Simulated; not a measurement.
## Surface bands of Rh(110), 11 layers

Wanted: the surface levels of Rh(110), 11 layers, and its levels against the vacuum.

Calculated with an electronic-structure code; plane-wave DFT, LDA, built-in PAW, in the first sound run; inputs show where later runs differ.

**What experiment says.**

“Anisotropic work function of elemental crystals” (2019, arxiv:1902.07811) quotes from earlier work for Rh (clean (110) face, a compiled value): work function (clean (110) face, a compiled value) 4.86 eV.

**1. Starting point**

The cell holds 11 atoms: 11 Rh. Its edges and angles: a = 3.800 Å, b = 2.687 Å, c = 31.435 Å, α = 90.0°, β = 90.0°, γ = 90.0°. Vacuum lies along c.

**2. Relaxation**

The structure is relaxed first, because levels and dipoles at a surface follow the positions of the outer atoms.

Contents of input.yaml:

```yaml
crystal:
  lattice:
    - [3.8, 0.0, 0.0]
    - [0.0, 2.6870057685, 0.0]
    - [0.0, 0.0, 31.4350288425]
  atoms:
    - { symbol: Rh, position: [0.0, 0.0, 0.2863048113] }
    - { symbol: Rh, position: [0.5, 0.5, 0.329043849] }
    - { symbol: Rh, position: [0.0, 0.0, 0.3717828868] }
    - { symbol: Rh, position: [0.5, 0.5, 0.4145219245] }
    - { symbol: Rh, position: [0.0, 0.0, 0.4572609623] }
    - { symbol: Rh, position: [0.5, 0.5, 0.5] }
    - { symbol: Rh, position: [0.0, 0.0, 0.5427390377] }
    - { symbol: Rh, position: [0.5, 0.5, 0.5854780755] }
    - { symbol: Rh, position: [0.0, 0.0, 0.6282171132] }
    - { symbol: Rh, position: [0.5, 0.5, 0.670956151] }
    - { symbol: Rh, position: [0.0, 0.0, 0.7136951887] }
kpoints:
  mp_grid: { grid: [10, 14, 1] }
hamiltonian:
  xc: lda
scf:
  occupations: { method: fermi_dirac, width: 0.1 }
  convergence: { dr2_threshold: 1.0e-08 }
efield:
  axis: 3
  dipole_correction: true
  ramp_position: 0.97
  ramp_width: 0.06
relax:
  f_tol: 0.01
  max_steps: 60
  constraints: [{ sites: [3, 4, 5, 6, 7] }]
output:
  write_potential: true
  write_density: true
  volumetric_format: npy
```

Started as:

```console
dft run input.yaml --threads 4 --pin off --max-ram 12288MiB --backend cpu --events-out ev --progress --plain --runs-dir out
```

Numbers of over 12 decimals in the logs are rounded to 6 here.

What it wrote:

```text
Engine: dft, x86_64-unknown-linux-gnu
Pseudopotentials: kind: paw
Pseudopotential: Rh, paw, valence charge 17, recommended cutoff 420 eV (normal), Rh.paw
Functional definition: SPW92
  exchange = slater_x
  correlation = pw_c
Crystal: 11 atoms, lattice volume = 320.971 Å³
Basis set: ecut = 420 eV, 6325 PW (Γ)
Bands: 113, of which v1, the nominal top of the filled ones, is band 94 counted from 1 (93 counted from 0)
Symmetry: 4 space group operations
k-points: 48 of 140
Non-local potential: Rh, projectors of the file, l = 0: 3, l = 1: 2, l = 2: 2, l = 3: 1
PAW form: soft (Blöchl's): semilocal exchange-correlation on the pseudo side does not see the compensation charge
PAW frozen core: Rh, regenerated for the run's functional, and the local potential with it (the file was generated under x = pbe(κ = 0.804, μ = 0.219515), c = pbe(β = 0.066725))
PAW one-centre angular grid: Rh, 590 points (default); XC on 64 Gauss nodes
Initial density: superposition of atomic densities (neutral atoms: chi_scale 0, normalization atom), corrected by the library's trained network
Initial wavefunctions: pseudopotential atomic-orbital guess
Functional: x = slater, c = lda
SCF iter   1: F=—  HF=-69061.091197 eV  |F-HF|=—  |Δ(HF+E_count)|=         —  Δρ=1.09e-2  dr2=2.48e0  ethr=1.77e-3  p=0.000 e·Å  D=2.64e-13 V/Å  ΔV_dip=-0.00 eV  dr2_dipole=1.09e-6  V_vac-E_F(+/−)=4.60/4.60 eV  ⟨swp⟩=7.7  Hψ=24147  notcnv=0  defer=66
efield: sawtooth ramp at fractional position 0.9700 (set: `efield.ramp_position`, or a place that a band, a saddle search or an elastic batch's reference lends), width 0.0600; the density the first Hamiltonian is built on has a dipole p = 0.000 e·Å; the dipole correction subtracts the counter field D = 2.64e-13 V/Å, which shifts the + side's vacuum level by -0.00 eV against the − side's; the planar-averaged density in the ramp window peaks in size at 1.5e-5 e/Å³
preconditioner: auto → LDOS  [metal: Δε(μ)=0.011 eV  Ē_g=5.719 eV  σ=0.100 eV  W_gap=0.03  n_scr=80 (ndim 8)  ℏωp=20.6 eV  f_vac=0.486  D(μ)=16.81/eV (n_scr^D=166)  β→1.0]
SCF iter   2: F=—  HF=-69061.065147 eV  |F-HF|=—  |Δ(HF+E_count)|=   2.61e-2  Δρ=7.05e-3  dr2=1.30e-1  ethr=1.33e-3  p=0.000 e·Å  D=1.73e-6 V/Å  ΔV_dip=-0.00 eV  dr2_dipole=1.43e-6  V_vac-E_F(+/−)=4.97/4.97 eV  ⟨swp⟩=2.2  Hψ=6708  notcnv=0  defer=125
SCF iter   3: F=—  HF=-69061.029079 eV  |F-HF|=—  |Δ(HF+E_count)|=   3.61e-2  Δρ=1.56e-3  dr2=7.26e-3  ethr=6.94e-5  p=-0.000 e·Å  D=-4.35e-7 V/Å  ΔV_dip=0.00 eV  dr2_dipole=1.21e-7  V_vac-E_F(+/−)=4.95/4.95 eV  ⟨swp⟩=3.1  Hψ=12229  notcnv=0  defer=125
SCF iter   4: F=—  HF=-69061.027399 eV  |F-HF|=—  |Δ(HF+E_count)|=   1.68e-3  Δρ=2.83e-4  dr2=7.30e-4  ethr=3.88e-6  p=0.000 e·Å  D=3.55e-7 V/Å  ΔV_dip=-0.00 eV  dr2_dipole=3.98e-8  V_vac-E_F(+/−)=4.97/4.97 eV  ⟨swp⟩=2.6  Hψ=10159  notcnv=0  defer=125
SCF iter   5: F=—  HF=-69061.027384 eV  |F-HF|=—  |Δ(HF+E_count)|=   1.52e-5  Δρ=1.06e-4  dr2=6.25e-5  ethr=3.90e-7  p=0.000 e·Å  D=2.76e-7 V/Å  ΔV_dip=-0.00 eV  dr2_dipole=8.52e-9  V_vac-E_F(+/−)=4.98/4.98 eV  ⟨swp⟩=2.3  Hψ=8075  notcnv=0  defer=125
SCF iter   6: F=—  HF=-69061.027393 eV  |F-HF|=—  |Δ(HF+E_count)|=   8.38e-6  Δρ=5.28e-5  dr2=1.83e-5  ethr=3.34e-8  p=0.000 e·Å  D=8.89e-8 V/Å  ΔV_dip=-0.00 eV  dr2_dipole=1.36e-10  V_vac-E_F(+/−)=5.00/5.00 eV  ⟨swp⟩=2.3  Hψ=8412  notcnv=0  defer=125
SCF iter   7: F=—  HF=-69061.027392 eV  |F-HF|=—  |Δ(HF+E_count)|=   8.87e-7  Δρ=1.66e-5  dr2=1.78e-6  ethr=9.77e-9  p=0.000 e·Å  D=4.66e-8 V/Å  ΔV_dip=-0.00 eV  dr2_dipole=8.15e-11  V_vac-E_F(+/−)=5.00/5.00 eV  ⟨swp⟩=1.9  Hψ=6835  notcnv=0  defer=125
SCF iter   8: F=—  HF=-69061.027518 eV  |F-HF|=—  |Δ(HF+E_count)|=   1.26e-4  Δρ=7.98e-6  dr2=2.30e-7  ethr=9.53e-10  p=0.000 e·Å  D=1.22e-8 V/Å  ΔV_dip=-0.00 eV  dr2_dipole=6.41e-11  V_vac-E_F(+/−)=5.00/5.00 eV  ⟨swp⟩=2.6  Hψ=9943  notcnv=0  defer=112
SCF iter   9: F=—  HF=-69061.027518 eV  |F-HF|=—  |Δ(HF+E_count)|=   1.60e-7  Δρ=2.79e-6  dr2=2.77e-8  ethr=1.23e-10  p=-0.000 e·Å  D=-2.46e-9 V/Å  ΔV_dip=0.00 eV  dr2_dipole=6.18e-12  V_vac-E_F(+/−)=5.00/5.00 eV  ⟨swp⟩=2.4  Hψ=8248  notcnv=0  defer=112
SCF iter  10: F=-69061.027518 eV  HF=-69061.027518 eV  |F-HF|=3.57e-9  |Δ(HF+E_count)|=   1.81e-8  Δρ=1.03e-6  dr2=2.97e-9  ethr=5.35e-12  p=-0.000 e·Å  D=-5.37e-9 V/Å  ΔV_dip=0.00 eV  dr2_dipole=7.62e-13  V_vac-E_F(+/−)=5.00/5.00 eV  ⟨swp⟩=9.9  Hψ=38802  notcnv=0
SCF 1 converged in 10 iterations: F = -69061.027518 eV  dr2 = 2.97e-9
  greatest PAW one-centre occupation: 1.000 electrons in one spin orbital (limit 2), on the Rh atom at site 5 (counted from 0), in its partial waves of l = 0
relax step   1: F+E_penalty+E_count = -69061.02751783 eV  Δ(F+E_penalty+E_count) = +0.000e0 eV  max|allowed force component| = 1.588e0 eV/Å  Δτ_max = 0.0000 Å  (10 SCF iters, accepted)
Initial density: handed on by an earlier stage of this run
Initial wavefunctions: those handed on with the density
SCF iter   1: F=—  HF=-69061.535739 eV  |F-HF|=—  |Δ(HF+E_count)|=         —  Δρ=2.51e-2  dr2=1.08e1  ethr=3.10e-3  p=-0.000 e·Å  D=-5.37e-9 V/Å  ΔV_dip=0.00 eV  dr2_dipole=5.46e-14  V_vac-E_F(+/−)=4.94/4.94 eV  ⟨swp⟩=5.7  Hψ=13824  notcnv=0  defer=41
efield: sawtooth ramp at fractional position 0.9700 (set: `efield.ramp_position`, or a place that a band, a saddle search or an elastic batch's reference lends), width 0.0600; the density the first Hamiltonian is built on has a dipole p = -0.000 e·Å; the dipole correction subtracts the counter field D = -5.37e-9 V/Å, which shifts the + side's vacuum level by +0.00 eV against the − side's; the planar-averaged density in the ramp window peaks in size at 7.4e-6 e/Å³
preconditioner: auto → LDOS  [metal: Δε(μ)=0.004 eV  Ē_g=5.907 eV  σ=0.100 eV  W_gap=0.01  n_scr=80 (ndim 8)  ℏωp=20.6 eV  f_vac=0.496  D(μ)=16.89/eV (n_scr^D=170)  β→1.0]
SCF iter   2: F=—  HF=-69061.358941 eV  |F-HF|=—  |Δ(HF+E_count)|=   1.77e-1  Δρ=8.94e-3  dr2=1.83e-1  ethr=3.10e-3  p=-0.000 e·Å  D=-3.19e-7 V/Å  ΔV_dip=0.00 eV  dr2_dipole=1.10e-10  V_vac-E_F(+/−)=4.97/4.97 eV  ⟨swp⟩=2.0  Hψ=6586  notcnv=0  defer=114
SCF iter   3: F=—  HF=-69061.351107 eV  |F-HF|=—  |Δ(HF+E_count)|=   7.83e-3  Δρ=5.71e-3  dr2=9.86e-2  ethr=9.80e-5  p=-0.000 e·Å  D=-1.93e-7 V/Å  ΔV_dip=0.00 eV  dr2_dipole=5.78e-14  V_vac-E_F(+/−)=4.83/4.83 eV  ⟨swp⟩=3.0  Hψ=11087  notcnv=0  defer=127
SCF iter   4: F=—  HF=-69061.331966 eV  |F-HF|=—  |Δ(HF+E_count)|=   1.91e-2  Δρ=1.18e-3  dr2=1.05e-2  ethr=5.27e-5  p=-0.000 e·Å  D=-4.60e-8 V/Å  ΔV_dip=0.00 eV  dr2_dipole=1.37e-14  V_vac-E_F(+/−)=4.92/4.92 eV  ⟨swp⟩=2.0  Hψ=8398  notcnv=0  defer=127
[...]
SCF iter   8: F=—  HF=-69061.355747 eV  |F-HF|=—  |Δ(HF+E_count)|=   1.13e-7  Δρ=2.31e-6  dr2=2.70e-8  ethr=1.36e-10  p=-0.000 e·Å  D=-7.71e-10 V/Å  ΔV_dip=0.00 eV  dr2_dipole=1.36e-11  V_vac-E_F(+/−)=4.96/4.96 eV  ⟨swp⟩=2.1  Hψ=8007  notcnv=0  defer=135
SCF iter   9: F=-69061.355747 eV  HF=-69061.355747 eV  |F-HF|=2.01e-9  |Δ(HF+E_count)|=   5.35e-8  Δρ=6.68e-7  dr2=2.56e-9  ethr=5.35e-12  p=-0.000 e·Å  D=-4.46e-9 V/Å  ΔV_dip=0.00 eV  dr2_dipole=3.11e-13  V_vac-E_F(+/−)=4.96/4.96 eV  ⟨swp⟩=9.8  Hψ=37249  notcnv=0
SCF 3 converged in 9 iterations: F = -69061.355747 eV  dr2 = 2.56e-9
relax step   3: F+E_penalty+E_count = -69061.35574710 eV  Δ(F+E_penalty+E_count) = -2.377e-2 eV  max|allowed force component| = 1.082e-1 eV/Å  Δτ_max = 0.0463 Å  (9 SCF iters, accepted)
[...]
relax step   4: F+E_penalty+E_count = -69061.35733530 eV  Δ(F+E_penalty+E_count) = -1.588e-3 eV  max|allowed force component| = 3.011e-2 eV/Å  Δτ_max = 0.0102 Å  (8 SCF iters, accepted)
SCF iter   1: F=—  HF=-69061.357343 eV  |F-HF|=—  |Δ(HF+E_count)|=         —  Δρ=2.88e-4  dr2=1.76e-4  ethr=1.36e-6  p=-0.000 e·Å  D=-3.33e-9 V/Å  ΔV_dip=0.00 eV  dr2_dipole=4.05e-11  V_vac-E_F(+/−)=4.97/4.97 eV  ⟨swp⟩=2.7  Hψ=9832  notcnv=0  defer=138
efield: sawtooth ramp at fractional position 0.9700 (set: `efield.ramp_position`, or a place that a band, a saddle search or an elastic batch's reference lends), width 0.0600; the density the first Hamiltonian is built on has a dipole p = -0.000 e·Å; the dipole correction subtracts the counter field D = -3.33e-9 V/Å, which shifts the + side's vacuum level by +0.00 eV against the − side's; the planar-averaged density in the ramp window peaks in size at 3.3e-6 e/Å³
preconditioner: auto → LDOS  [metal: Δε(μ)=0.008 eV  Ē_g=5.911 eV  σ=0.100 eV  W_gap=0.02  n_scr=80 (ndim 8)  ℏωp=20.6 eV  f_vac=0.498  D(μ)=16.45/eV (n_scr^D=162)  β→1.0]
SCF iter   2: F=—  HF=-69061.357331 eV  |F-HF|=—  |Δ(HF+E_count)|=   1.17e-5  Δρ=1.58e-4  dr2=6.09e-5  ethr=9.42e-8  p=0.000 e·Å  D=1.56e-8 V/Å  ΔV_dip=-0.00 eV  dr2_dipole=1.82e-12  V_vac-E_F(+/−)=4.97/4.97 eV  ⟨swp⟩=3.4  Hψ=12007  notcnv=0  defer=138
SCF iter   3: F=—  HF=-69061.357305 eV  |F-HF|=—  |Δ(HF+E_count)|=   2.61e-5  Δρ=4.07e-5  dr2=1.24e-5  ethr=3.26e-8  p=0.000 e·Å  D=1.02e-8 V/Å  ΔV_dip=-0.00 eV  dr2_dipole=3.93e-12  V_vac-E_F(+/−)=4.97/4.97 eV  ⟨swp⟩=2.4  Hψ=9382  notcnv=0  defer=138
SCF iter   4: F=—  HF=-69061.357455 eV  |F-HF|=—  |Δ(HF+E_count)|=   1.50e-4  Δρ=1.62e-5  dr2=1.20e-6  ethr=6.61e-9  p=0.000 e·Å  D=6.88e-9 V/Å  ΔV_dip=-0.00 eV  dr2_dipole=1.32e-11  V_vac-E_F(+/−)=4.97/4.97 eV  ⟨swp⟩=2.5  Hψ=8277  notcnv=0  defer=138
SCF iter   5: F=—  HF=-69061.357455 eV  |F-HF|=—  |Δ(HF+E_count)|=   2.76e-8  Δρ=6.01e-6  dr2=2.41e-7  ethr=6.41e-10  p=0.000 e·Å  D=2.26e-10 V/Å  ΔV_dip=-0.00 eV  dr2_dipole=2.09e-12  V_vac-E_F(+/−)=4.97/4.97 eV  ⟨swp⟩=2.5  Hψ=8667  notcnv=0  defer=138
SCF iter   6: F=—  HF=-69061.357455 eV  |F-HF|=—  |Δ(HF+E_count)|=   1.48e-7  Δρ=2.36e-6  dr2=3.09e-8  ethr=1.29e-10  p=-0.000 e·Å  D=-4.68e-10 V/Å  ΔV_dip=0.00 eV  dr2_dipole=4.58e-13  V_vac-E_F(+/−)=4.97/4.97 eV  ⟨swp⟩=1.9  Hψ=6927  notcnv=0  defer=138
SCF iter   7: F=-69061.357455 eV  HF=-69061.357455 eV  |F-HF|=6.11e-10  |Δ(HF+E_count)|=   2.73e-8  Δρ=5.46e-7  dr2=1.68e-9  ethr=5.35e-12  p=-0.000 e·Å  D=-1.56e-9 V/Å  ΔV_dip=0.00 eV  dr2_dipole=1.40e-12  V_vac-E_F(+/−)=4.97/4.97 eV  ⟨swp⟩=9.7  Hψ=36947  notcnv=0
SCF 5 converged in 7 iterations: F = -69061.357455 eV  dr2 = 1.68e-9
relax step   5: F+E_penalty+E_count = -69061.35745489 eV  Δ(F+E_penalty+E_count) = -1.196e-4 eV  max|allowed force component| = 3.328e-3 eV/Å  Δτ_max = 0.0039 Å  (7 SCF iters, accepted)
NSCF: frozen V_eff on 48 k-points
the band table was solved once a step of the walk had ended and its energy, with any forces and stress, was formed, with the checks that follow a solve (26826 applications of the Hamiltonian). They found nothing against the state; the energy, forces and stress were not computed again (output.eigenvalues in the input reference)
WARN: The output density's exchange-correlation potential varies sharply where the density is thin. Do not read a vacuum level from v_tot or v_xc, or from such a field of the output density. On a cell that repeats whose density bears no net charge and no dipole along the vacuum's axis use v_es (v_loc + v_h of the components); under efield.dipole_correction with no amplitude use v_es + v_field, which holds any externa [...]
SCF converged after 7 iterations
Free energy (F): -69061.357455 eV
Harris-Foulkes:  -69061.357455 eV  (|F-HF|=6.11e-10)
Internal energy: -69060.813076 eV  (E = F + TS)
E sigma→0 (E₀):  -69061.085266 eV
Entropy (-TS):   -0.544379 eV (-49.489 meV/atom)
Fermi energy:    7.786408 eV
Dipole field:    D = -0.000001 V/Å  (p = -0.000002 e·Å, saw-weighted, corrected)
Work function:   Φ+ = 4.9679 eV   Φ− = 4.9679 eV
Levels:          The Fermi level and band energies are counted from a zero that moves with the ramp; work functions are not
--- Per-component energies (eV) ---
  E_band       = -3647.113729
  E_kinetic    = 6307.899771
  E_local      = -488080.030012  (includes V_loc(G=0)·N_el)
  E_nonlocal   = 3969.656018
  E_hartree    = 240114.366945
  E_xc         = -2423.351407
  E_vxc        = -3055.284856  (∫ρ·V_xc dr)
  E_paw        = -38104.577544  (= ΣΔE_a)
  E_vpaw       = -3018.098606  (= ΣTr[D̂ρ^β])
  E_aug_tail   = 0.008220  (compensation charges beyond the density's cutoff)
  E_efield     = 0.000000  (sawtooth field / dipole correction)
  E_vefield    = 0.000000  (∫n·V_field dr)
  E_ewald      = 209148.367628
  E_core_change = 6.847304  (= ΣΔE_core)
  E_smearing   = -0.544379  (= −TS)
  E_closure    = -0.000000  (closes the sum)
  Σ components = -69061.357455   (vs F -69061.357455, Δ=0.00e0)
--- Forces (eV/Å), atoms counted from 1 ---
  atom   1  Rh     0.00000000     0.00000000     0.00204097
  atom   2  Rh     0.00000000     0.00000000     0.00332774
  atom   3  Rh     0.00000000     0.00000000    -0.00123964
  atom   4  Rh     0.00000000     0.00000000     0.63270398
  atom   5  Rh     0.00000000     0.00000000    -0.12460477
  atom   6  Rh     0.00000000     0.00000000    -0.00000007
  atom   7  Rh     0.00000000     0.00000000     0.12460453
  atom   8  Rh     0.00000000     0.00000000    -0.63270422
  atom   9  Rh     0.00000000     0.00000000     0.00123942
  atom  10  Rh     0.00000000     0.00000000    -0.00332826
  atom  11  Rh     0.00000000     0.00000000    -0.00204087
  max |Σ_I F_I| component: 1.18e-6 eV/Å
--- Band table (eV; the first three rows and the last of 48) ---
  k-point 0: bands = [... 90 lower, 6.8916, 6.9831, 7.2587, 7.3671, 7.4392, 7.4714, 7.9578, 8.0405, ... 15 higher]
  k-point 1: bands = [... 90 lower, 6.9264, 6.9996, 7.0532, 7.2702, 7.5308, 7.6350, 7.8580, 8.0199, ... 15 higher]
  k-point 2: bands = [... 90 lower, 6.9981, 7.1682, 7.1824, 7.2468, 7.6030, 7.6619, 7.7067, 7.7545, ... 15 higher]
  k-point 47: bands = [... 90 lower, 8.2512, 8.2560, 8.3465, 8.3554, 8.3742, 8.3937, 8.4642, 8.6224, ... 15 higher]
--- Relaxed structure (5 steps of the walk, 5 accepted, 0 SCFs on fresh bases) ---
  F+E_penalty+E_count = -69061.35745489 eV   max|allowed force component| = 3.328e-3 eV/Å
  atoms:
    - { symbol: Rh, position: [0.0, 0.0, 0.293086] }
    - { symbol: Rh, position: [0.5, 0.5, 0.329594] }
    - { symbol: Rh, position: [0.0, 0.0, 0.373559] }
    - { symbol: Rh, position: [0.5, 0.5, 0.4145219245] }
    - { symbol: Rh, position: [0.0, 0.0, 0.4572609623] }
    - { symbol: Rh, position: [0.5, 0.5, 0.5] }
    - { symbol: Rh, position: [0.0, 0.0, 0.542739] }
    - { symbol: Rh, position: [0.5, 0.5, 0.5854780755] }
    - { symbol: Rh, position: [0.0, 0.0, 0.626441] }
    - { symbol: Rh, position: [0.5, 0.5, 0.670406] }
    - { symbol: Rh, position: [0.0, 0.0, 0.706914] }
```

Run time: 4 min. Hardware: 4 threads of Intel Xeon Platinum 8259CL at 2.50GHz (Skylake/Cascade Lake), shared host; peak memory 1.9 GiB; 15 min of CPU time.

Relaxation path:

```
step  energy less that of the first step (eV)  largest force component (eV/Å)
   1                                   0.0000                          1.5881
   2                                  -0.3045                          0.5745
   3                                  -0.3282                          0.1082
   4                                  -0.3298                          0.0301
   5                                  -0.3299                          0.0033
```

The run keeps the 4 symmetry operations that it works with, so distortions that break them were not tested.

The atoms that moved most (Å):

```
atom     dx     dy      dz  length
Rh11  0.000  0.000  -0.213   0.213
 Rh1  0.000  0.000   0.213   0.213
 Rh9  0.000  0.000  -0.056   0.056
 Rh3  0.000  0.000   0.056   0.056
 Rh2  0.000  0.000   0.017   0.017
Rh10  0.000  0.000  -0.017   0.017
```

The relaxed structure:

```cif
data_structure
_symmetry_space_group_name_H-M 'P 1'
_symmetry_Int_Tables_number 1
_cell_length_a 3.8000
_cell_length_b 2.6870
_cell_length_c 31.4350
_cell_angle_alpha 90.000
_cell_angle_beta 90.000
_cell_angle_gamma 90.000
_cell_volume 320.97
loop_
_atom_site_label
_atom_site_type_symbol
_atom_site_fract_x
_atom_site_fract_y
_atom_site_fract_z
_atom_site_occupancy
Rh1 Rh 0.00000 0.00000 0.29309 1
Rh2 Rh 0.50000 0.50000 0.32959 1
Rh3 Rh 0.00000 0.00000 0.37356 1
Rh4 Rh 0.50000 0.50000 0.41452 1
Rh5 Rh 0.00000 0.00000 0.45726 1
Rh6 Rh 0.50000 0.50000 0.50000 1
Rh7 Rh 0.00000 0.00000 0.54274 1
Rh8 Rh 0.50000 0.50000 0.58548 1
Rh9 Rh 0.00000 0.00000 0.62644 1
Rh10 Rh 0.50000 0.50000 0.67041 1
Rh11 Rh 0.00000 0.00000 0.70691 1
```

This step gave:

```
energy at zero smearing   : -69061.0853 eV
work function, upper face : 4.968 eV
```

The relaxation took 5 steps and lowered the energy by 0.33 eV; the largest force on the free atoms ends at 0.0033 eV/Å.

The work function of the upper face is 4.97 eV.

(Part 1 of 4 ends here.)

[Logs are printed without paths, hosts, clocks, repeated set-up lines and the standing remarks that a program may print on its own settings, such as how far it seeks lower states.]

[Hosts, paths, dates, database ids (printed as entryN), source tags and the programs' standing remarks are cut or masked in the printed files.]

[Maps of the electrostatic potential energy from the program leave out the sawtooth potential of an applied field or a dipole correction, so their vacuum need not be flat; planar profiles and work functions include it.]
